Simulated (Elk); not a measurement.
**RbVF3: moments or none**

Aim: find out whether RbVF3 carries moments when they start parallel, and what they gain.

Calculated with Elk 11.2.3 (patched build); PBE with U = 3.46 eV, J = 0.90 eV on V d; all-electron APW+lo, Dirac cores, scalar-relativistic bands.

## (1) The structure

Symmetry: Pm-3m, No. 221, cubic system. Conventional cell: a = 4.182 Å, b = 4.182 Å, c = 4.182 Å, α = 90.00°, β = 90.00°, γ = 90.00°. Rb has 12 F at 2.96 Å nearest. Nearest to V lie 6 F at 2.09 Å. Nearest to F lie 2 V at 2.09 Å and 4 Rb at 2.96 Å. Farther neighbours and most contacts between anions are not listed.

## (2) Order 1, typed as ferro +

Parallel moments need no larger cell; this start tests for a ferromagnetic state only. A Hubbard term is added for the open shell, at a value in common use.

Moments are seeded by fields in the spheres (the last three columns under atoms), set against the wanted direction and reduced each loop.

File elk.in:

```
tasks
  0
  33
  73

xctype
  20

rgkmax
  7.0

nempty
  12

swidth
  0.003

reducebf
  0.6

epsengy
  1e-05

maxscl
  100

lmaxi
  2

spinpol
  .true.

sppath
  './'

avec
  7.90283465318 0.00000000000 0.00000000000
  0.00000000000 7.90283465318 0.00000000000
  0.00000000000 0.00000000000 7.90283465318

atoms
  3
  'Rb.in'
  1
  0.0000000000 0.0000000000 0.0000000000   0.000000 0.000000 0.000000
  'V.in'
  1
  0.5000000000 0.5000000000 0.5000000000   0.000000 0.000000 -0.300000
  'F.in'
  3
  0.5000000000 0.5000000000 0.0000000000   0.000000 0.000000 0.000000
  0.0000000000 0.5000000000 0.5000000000   0.000000 0.000000 0.000000
  0.5000000000 0.0000000000 0.5000000000   0.000000 0.000000 0.000000

ngridk
  6 6 6

dft+u
  1 1
  2 2 0.127153 0.033074

plot3d
  0 0 0
  1 0 0
  0 1 0
  0 0 1
  21 21 21
```

Started as:

```
$ OMP_NUM_THREADS=2 elk
```

Numbers of over 12 decimals in the logs are rounded to 6 here.

Log:

```text
Warning(gndstate): forces or DFT+U at lmaxo under 8 : 6
  [figures from our tests cut]: type lmaxo 8 and lmaxapw 10

--- INFO.OUT ---
┌─────────────────────────┐
│ Elk code version 11.2.3 │
└─────────────────────────┘

All units are atomic (Hartree, Bohr, etc.)

┌─────────────────────────────────────────────────┐
│ Ground-state run starting from atomic densities │
└─────────────────────────────────────────────────┘

Lattice vectors :
   7.902834653       0.000000000       0.000000000
   0.000000000       7.902834653       0.000000000
   0.000000000       0.000000000       7.902834653

Reciprocal lattice vectors :
  0.7950546333       0.000000000       0.000000000
   0.000000000      0.7950546333       0.000000000
   0.000000000       0.000000000      0.7950546333

Unit cell volume      :    493.5699226
Brillouin zone volume :   0.5025634709

Muffin-tin inner radius fraction :   0.1000000000E-01

Nuclei treated as point charges

Species : 1 (Rb)
 parameters loaded from : Rb.in
 name : rubidium
 nuclear charge    :   -37.00000000
 electronic charge :    37.00000000
 atomic mass :    155798.2686
 muffin-tin radius :    2.600000000
 number of radial points in muffin-tin :   1193
 inner part over the whole radius :   0.9947532429E-02
 number on inner part of muffin-tin    :    847
 approximate nuclear radius :   0.7999050501E-04
 number of mesh points to nuclear radius :    413
 atomic positions (lattice), magnetic fields (Cartesian) :
  1 :   0.00000000  0.00000000  0.00000000    0.00000000  0.00000000  0.00000000

Species : 2 (V)
 parameters loaded from : V.in
 name : vanadium
 nuclear charge    :   -23.00000000
 electronic charge :    23.00000000
 atomic mass :    92860.67382
 muffin-tin radius :    2.128045815
 number of radial points in muffin-tin :    993
 inner part over the whole radius :   0.9964938917E-02
 number on inner part of muffin-tin    :    697
 approximate nuclear radius :   0.6897515165E-04
 number of mesh points to nuclear radius :    329
 atomic positions (lattice), magnetic fields (Cartesian) :
  1 :   0.50000000  0.50000000  0.50000000    0.00000000  0.00000000 -0.30000000

Species : 3 (F)
 parameters loaded from : F.in
 name : fluorine
 nuclear charge    :   -9.000000000
 electronic charge :    9.000000000
 atomic mass :    34631.97045
 muffin-tin radius :    1.773371512
 number of radial points in muffin-tin :    593
 inner part over the whole radius :   0.9822490887E-02
 number on inner part of muffin-tin    :    408
 approximate nuclear radius :   0.5278478738E-04
 number of mesh points to nuclear radius :    176
 atomic positions (lattice), magnetic fields (Cartesian) :
  1 :   0.50000000  0.50000000  0.00000000    0.00000000  0.00000000  0.00000000
  2 :   0.00000000  0.50000000  0.50000000    0.00000000  0.00000000  0.00000000
  3 :   0.50000000  0.00000000  0.50000000    0.00000000  0.00000000  0.00000000

Total number of atoms per unit cell :    5
Total muffin-tin volume :    184.0720596
 ratio of muffin-tin to unit cell volume :   0.3729401877

Spin treatment :
 spin-polarised
 global magnetic field (Cartesian) :    0.000000000       0.000000000       0.000000000
 collinear magnetisation in z-direction

Number of Bravais lattice symmetries :   48
Number of crystal symmetries         :   48
Crystal has inversion symmetry
Real symmetric eigensolver will be used

k-point grid :      6     6     6
k-point offset :    0.000000000       0.000000000       0.000000000
k-point set is reduced with full crystal symmetry group
Total number of k-points :       20

Muffin-tin radius times maximum |G+k| :    7.000000000
 using average radius
Maximum |G+k| for APW functions       :    3.483224668
Maximum (1/2)|G+k|²                   :    6.066427043
Maximum |G| for potential and density :    12.00000000
Constant for pseudocharge density :    8
 order of it for each species :   15  15  15
 order of it for pair densities of each species (exact exchange by exxq0 0: 15) :   15  11   6
Radial integration step length :    1

G-vector grid sizes :     32    32    32
Number of G-vectors :    14363

Maximum angular momentum used for
 APW functions            :    8
 outer part of muffin-tin :    6
 inner part of muffin-tin :    2

Total nuclear charge    :   -87.00000000
Total core charge       :    44.00000000
Total valence charge    :    43.00000000
Total excess charge     :    0.000000000
Total electronic charge :    87.00000000

Effective Wigner radius, rₛ :    1.106403671

Number of empty states         :     60
Total number of valence states :    164
Total number of core states    :     44

Third-order local-orbitals added for an l without core states : T
Total number of local-orbitals :     59

Exchange-correlation functional :     20     0     0
 Perdew-Burke-Ernzerhof, Phys. Rev. Lett. 77, 3865 (1996)
 gradient requirement :    1
 generalised gradient approximation (GGA)

DFT+U calculation
 fully localised limit (FLL)
 see Phys. Rev. B 52, R5467 (1995)
 species : 2 (V), l = 2, U =   0.12715300, J =   0.03307400

Smearing type :    3
 Fermi-Dirac
Smearing width :   0.3000000000E-02
Effective electronic temperature (K) :    947.3250744

Mixing type :    3
 Broyden mixing, J. Phys. A: Math. Gen. 17, L317 (1984)

Kohn-Sham potential initialised from atomic data

┌──────────────────────────────┐
│ Self-consistent loop started │
└──────────────────────────────┘

┌─────────────────┐
│ Loop number : 1 │
└─────────────────┘

Energies :
 Fermi                       :     0.80988346409052E-01
 sum of occupied eigenvalues :     -2462.3365591705
 electron kinetic            :      4328.4414591097
 core electron kinetic       :      4128.3231147105
 Coulomb                     :     -8381.6037179014
 Coulomb potential           :     -6546.9781204292
 nuclear-nuclear             :     -569.77532228185
 electron-nuclear            :     -9090.1061605794
 Hartree                     :      1278.2777649598
 Madelung                    :     -5108.1146576868
 xc potential                :     -243.68594947491
 xc effective B-field        :    -0.162510
 external B-field            :      0.000000
 exchange                    :     -174.45392761732
 correlation                 :     -3.754931
 DFT+U                       :     0.101384
 electron entropic           :    -0.16694011227835E-02
 total energy                :     -4231.2714031201
 (external B-field energy excluded from total)

Density of states at Fermi energy :    53.91267247
 (states/Hartree/unit cell)

Estimated indirect band gap :   0.3047999305E-02
 from k-point 20 to k-point 5
Estimated direct band gap   :   0.9221904064E-02
 at k-point 2

Charges :
 core                        :    44.00000000
[...]
atom 3                    :   0.3107014083E-01
 total in muffin-tins        :    2.610198341
 total moment                :    2.999867020

┌─────────────────┐
│ Loop number : 2 │
└─────────────────┘

Energies :
 Fermi                       :     0.87586460417900E-01
 sum of occupied eigenvalues :     -2462.3027201442
 electron kinetic            :      4324.1740472229
 core electron kinetic       :      4126.1864593384
 Coulomb                     :     -8381.7914735110
 Coulomb potential           :     -6546.8480021750
 nuclear-nuclear             :     -569.77532228185
 electron-nuclear            :     -9090.6131883192
 Hartree                     :      1278.5970370900
 Madelung                    :     -5108.3674724235
 xc potential                :     -239.47028789899
 xc effective B-field        :    -0.173067
 external B-field            :      0.000000
 exchange                    :     -174.49690392229
 correlation                 :     -3.753529
 DFT+U                       :     0.113889
 electron entropic           :    -0.89593708430592E-07
 total energy                :     -4235.7539697024
 (external B-field energy excluded from total)

Density of states at Fermi energy :   0.7108810338E-03
 (states/Hartree/unit cell)

Estimated indirect band gap :   0.7121508753E-01
 from k-point 20 to k-point 1
Estimated direct band gap   :   0.8190315677E-01
 at k-point 10

Charges :
 core                        :    44.00000000
 valence                     :    43.00000000
 interstitial                :    4.320038651
 muffin-tins (core leakage)
  species : 1 (Rb)
   atom 1                    :    35.30492416     (  0.9406733440E-04)
  species : 2 (V)
   atom 1                    :    20.89426505     ( -0.2126144434E-06)
  species : 3 (F)
   atom 1                    :    8.826924046     ( -0.2853217422E-06)
   atom 2                    :    8.826924046     ( -0.2853217422E-06)
   atom 3                    :    8.826924046     ( -0.2853217422E-06)
 total in muffin-tins        :    82.67996135
 total calculated charge     :    86.99957495
 total charge                :    87.00000000
 error                       :   0.4250470661E-03

Moments :
 interstitial                :   0.3637438784
 muffin-tins
  species : 1 (Rb)
   atom 1                    :   0.4988898711E-02
  species : 2 (V)
   atom 1                    :    2.541434814
  species : 3 (F)
   atom 1                    :   0.2990905468E-01
   atom 2                    :   0.2990905468E-01
   atom 3                    :   0.2990905468E-01
 total in muffin-tins        :    2.636150877
 total moment                :    2.999894755

RMS change in Kohn-Sham potential (target) :    2.640413448     (  0.1000000000E-05)
Absolute change in total energy (target)   :    4.482566582     (  0.1000000000E-04)

[... loops 3 to 17 left out ...]

┌──────────────────┐
│ Loop number : 18 │
└──────────────────┘

Energies :
 Fermi                       :     0.235194
 sum of occupied eigenvalues :     -2450.4557534165
 electron kinetic            :      4325.2020306132
 core electron kinetic       :      4127.7437711814
 Coulomb                     :     -8378.2362491731
 Coulomb potential           :     -6544.8995182226
 nuclear-nuclear             :     -569.77532228185
 electron-nuclear            :     -9085.2469119723
 Hartree                     :      1276.7859850811
 Madelung                    :     -5105.7864900618
 xc potential                :     -230.58543729807
 xc effective B-field        :    -0.172827
 external B-field            :      0.000000
 exchange                    :     -174.00158935065
 correlation                 :     -3.754072
 DFT+U                       :     0.114383
 electron entropic           :    -0.53557702700165E-08
 total energy                :     -4230.6754966405
 (external B-field energy excluded from total)

Density of states at Fermi energy :   0.4027666314E-04
 (states/Hartree/unit cell)

Estimated indirect band gap :   0.7875169625E-01
 from k-point 20 to k-point 1
Estimated direct band gap   :   0.1188154780
 at k-point 10

Charges :
 core                        :    44.00000000
 valence                     :    43.00000000
 interstitial                :    4.630917800
 muffin-tins (core leakage)
  species : 1 (Rb)
   atom 1                    :    35.43547541     (  0.9327560169E-04)
  species : 2 (V)
   atom 1                    :    20.95735450     ( -0.2125885050E-06)
  species : 3 (F)
   atom 1                    :    8.658750764     ( -0.2852983378E-06)
   atom 2                    :    8.658750764     ( -0.2852983378E-06)
   atom 3                    :    8.658750764     ( -0.2852983378E-06)
 total in muffin-tins        :    82.36908220
 total calculated charge     :    86.99959170
 total charge                :    87.00000000
 error                       :   0.4082973459E-03

Moments :
 interstitial                :   0.3800040115
 muffin-tins
  species : 1 (Rb)
   atom 1                    :   0.2980558965E-02
  species : 2 (V)
   atom 1                    :    2.536707520
  species : 3 (F)
   atom 1                    :   0.2673212662E-01
   atom 2                    :   0.2673212662E-01
   atom 3                    :   0.2673212662E-01
 total in muffin-tins        :    2.619884459
 total moment                :    2.999888471

RMS change in Kohn-Sham potential (target) :   0.1870311738E-06 (  0.1000000000E-05)
Absolute change in total energy (target)   :   0.8208822692E-05 (  0.1000000000E-04)

Convergence targets achieved

┌──────────────────┐
│ Loop number : 19 │
└──────────────────┘

Energies :
 Fermi                       :     0.235194
 sum of occupied eigenvalues :     -2450.4557547945
 electron kinetic            :      4325.2020295149
 core electron kinetic       :      4127.7437680959
 Coulomb                     :     -8378.2362484100
 Coulomb potential           :     -6544.8995177877
 nuclear-nuclear             :     -569.77532228185
 electron-nuclear            :     -9085.2469108882
 Hartree                     :      1276.7859847600
 Madelung                    :     -5105.7864895162
 xc potential                :     -230.58543884534
 xc effective B-field        :    -0.172827
 external B-field            :      0.000000
 exchange                    :     -174.00158924242
 correlation                 :     -3.754072
 DFT+U                       :     0.114383
 electron entropic           :    -0.53559708571008E-08
 total energy                :     -4230.6754968821
 (external B-field energy excluded from total)

Density of states at Fermi energy :   0.4027828117E-04
 (states/Hartree/unit cell)

Estimated indirect band gap :   0.7875145448E-01
 from k-point 20 to k-point 1
Estimated direct band gap   :   0.1188153311
 at k-point 10

Charges :
 core                        :    44.00000000
 valence                     :    43.00000000
 interstitial                :    4.630917842
 muffin-tins (core leakage)
  species : 1 (Rb)
   atom 1                    :    35.43547549     (  0.9327559649E-04)
  species : 2 (V)
   atom 1                    :    20.95735442     ( -0.2125891356E-06)
  species : 3 (F)
   atom 1                    :    8.658750750     ( -0.2852978751E-06)
   atom 2                    :    8.658750750     ( -0.2852978751E-06)
   atom 3                    :    8.658750750     ( -0.2852978751E-06)
 total in muffin-tins        :    82.36908216
 total calculated charge     :    86.99959170
 total charge                :    87.00000000
 error                       :   0.4082973734E-03

Moments :
 interstitial                :   0.3800042190
 muffin-tins
  species : 1 (Rb)
   atom 1                    :   0.2980592832E-02
  species : 2 (V)
   atom 1                    :    2.536706918
  species : 3 (F)
   atom 1                    :   0.2673224685E-01
   atom 2                    :   0.2673224685E-01
   atom 3                    :   0.2673224685E-01
 total in muffin-tins        :    2.619884252
 total moment                :    2.999888471

┌──────────────────────────────┐
│ Self-consistent loop stopped │
└──────────────────────────────┘

Warning : forces or DFT+U at lmaxo under 8 : 6

Wrote STATE.OUT
```

The job ended after 2.7 min (2 threads of Arm Neoverse V2, shared host; peak memory 0.24 GiB; 5.2 min of CPU time).

Spin moment in the muffin-tin sphere by atom:

| atom | spin moment in the muffin-tin sphere (μB) |
| --- | --- |
| Rb1 | 0.00 |
| V2 | 2.54 |
| F3 | 0.03 |
| F4 | 0.03 |
| F5 | 0.03 |

Numbers from this step:

| Item | Value |
| --- | --- |
| density of states at the Fermi level | 1.48e-6 states/eV/cell |
| moment between the spheres | 0.3800 μB |
| magnetization | 3.000 μB |
| final state | ferromagnetic |

After 19 cycles the largest moment stands at 2.54 μB.

(Part 1 of 2 ends here.)

[Logs and program files are shortened in this print: banners, set-up blocks, solver, clock and traceback lines can be left out without a mark of their own.]

[Logs are printed without paths, hosts, clocks, repeated set-up lines and the standing remarks that a program may print on its own settings, such as how far it seeks lower states.]

[Hosts, paths, dates, database ids (printed as entryN), source tags and the programs' standing remarks are cut or masked in the printed files.]

[Where a cell is said to come from a database of computed structures, the database is the Materials Project.]
